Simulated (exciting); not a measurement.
Consider CeO2, space group Fm-3m.

```xyz
3
Lattice="0.0000 2.7037 2.7037 2.7037 0.0000 2.7037 2.7037 2.7037 0.0000" Properties=species:S:1:pos:R:3 pbc="T T T"
Ce    0.0000    0.0000    0.0000
O     4.0555    4.0555    4.0555
O     1.3518    1.3518    1.3518
```

Absorber: atom 1, with 8 O at 2.34 Å (cubic, site symmetry m-3m). Method: exciting, all-electron LAPW+lo, PBE, exchange and screened direct term (singlet BSE), 4×4×4 shifted k points, 28 conduction bands, |G+q| up to 3 bohr⁻¹ (2 in the exchange term), full RPA screening with nempty = 49, Lorentzian half width 1.74 eV.

**Question.** Predict the Ce L₃ near-edge structure at this level.

Bound core exciton? No bright one: the first bright state (over 5 % of the brightest) lies at 3.47 eV from the Kohn–Sham onset; weaker or dark states reach down to -4.16 eV. Maxima (height): 8.7 eV (1.00) and 19.9 eV (0.33).

Energy from the Kohn–Sham onset, core level to the lowest empty state found on the meshes used; Im ε in relative units:

| E (eV) | Im ε |
| --- | --- |
| -7.5 | 0.03 |
| -7.0 | 0.03 |
| -6.5 | 0.03 |
| -6.0 | 0.03 |
| -5.5 | 0.04 |
| -5.0 | 0.04 |
| -4.5 | 0.04 |
| -4.0 | 0.05 |
| -3.5 | 0.05 |
| -3.0 | 0.06 |
| -2.5 | 0.06 |
| -2.0 | 0.07 |
| -1.5 | 0.08 |
| -1.0 | 0.09 |
| -0.5 | 0.11 |
| 0.0 | 0.12 |
| 0.5 | 0.14 |
| 1.0 | 0.16 |
| 1.5 | 0.20 |
| 2.0 | 0.24 |
| 2.5 | 0.30 |
| 3.0 | 0.38 |
| 3.5 | 0.47 |
| 4.0 | 0.57 |
| 4.5 | 0.65 |
| 5.0 | 0.72 |
| 5.5 | 0.76 |
| 6.0 | 0.79 |
| 6.5 | 0.82 |
| 7.0 | 0.86 |
| 7.5 | 0.91 |
| 8.0 | 0.96 |
| 8.5 | 1.00 |
| 9.0 | 0.98 |
| 9.5 | 0.91 |
| 10.0 | 0.79 |
| 10.5 | 0.66 |
| 11.0 | 0.55 |
| 11.5 | 0.46 |
| 12.0 | 0.40 |
| 12.5 | 0.35 |
| 13.0 | 0.32 |
| 13.5 | 0.30 |
| 14.0 | 0.28 |
| 14.5 | 0.26 |
| 15.0 | 0.26 |
| 15.5 | 0.26 |
| 16.0 | 0.26 |
| 16.5 | 0.27 |
| 17.0 | 0.28 |
| 17.5 | 0.29 |
| 18.0 | 0.31 |
| 18.5 | 0.32 |
| 19.0 | 0.33 |
| 19.5 | 0.33 |
| 20.0 | 0.33 |
| 20.5 | 0.33 |
| 21.0 | 0.33 |
| 21.5 | 0.32 |
| 22.0 | 0.32 |
| 22.5 | 0.33 |
| 23.0 | 0.33 |
| 23.5 | 0.32 |
| 24.0 | 0.30 |
| 24.5 | 0.28 |
| 25.0 | 0.26 |
| 25.5 | 0.24 |
| 26.0 | 0.22 |
| 26.5 | 0.20 |
| 27.0 | 0.19 |
| 27.5 | 0.19 |

A mesh of 64 points doesn't converge binding energies, and fine structure above the first lines is partly noise of the mesh. The kernel cutoff is low for a compact core orbital, so the effect of exchange is a lower bound. The zero comes from the shifted mesh, which comes near the band minimum without meeting it. The conduction states carry no spin here, so the exchange coupling to the spinor core hole is only partly held. This core level is treated alone, with no coupling to its spin–orbit partner. The structure is a published determination, not relaxed.

Wall times in the study that this comes from, which may hold more runs than are used here (exciting, PBE, LAPW, CeO2, 3 atoms), all on 4 MPI ranks of Arm Neoverse V1, shared host:

| run | k-mesh | empty bands | runs | wall time |
| --- | --- | --- | --- | --- |
| SCF | 5×5×5 | – | 2 | 33 to 38 s each |
| core-level BSE | 4×4×4 | 28 | 1 | 12 min |

Each time is that of one step. Some steps read the files of earlier runs, which need not all be listed here.

[Banner, clock and machine lines of the logs are left out without a mark of their own.]

[Logs are printed without paths, hosts, clocks, repeated set-up lines and the standing remarks that a program may print on its own settings, such as how far it seeks lower states.]

[Hosts, paths, dates, database ids (printed as entryN), source tags and the programs' standing remarks are cut or masked in the printed files.]
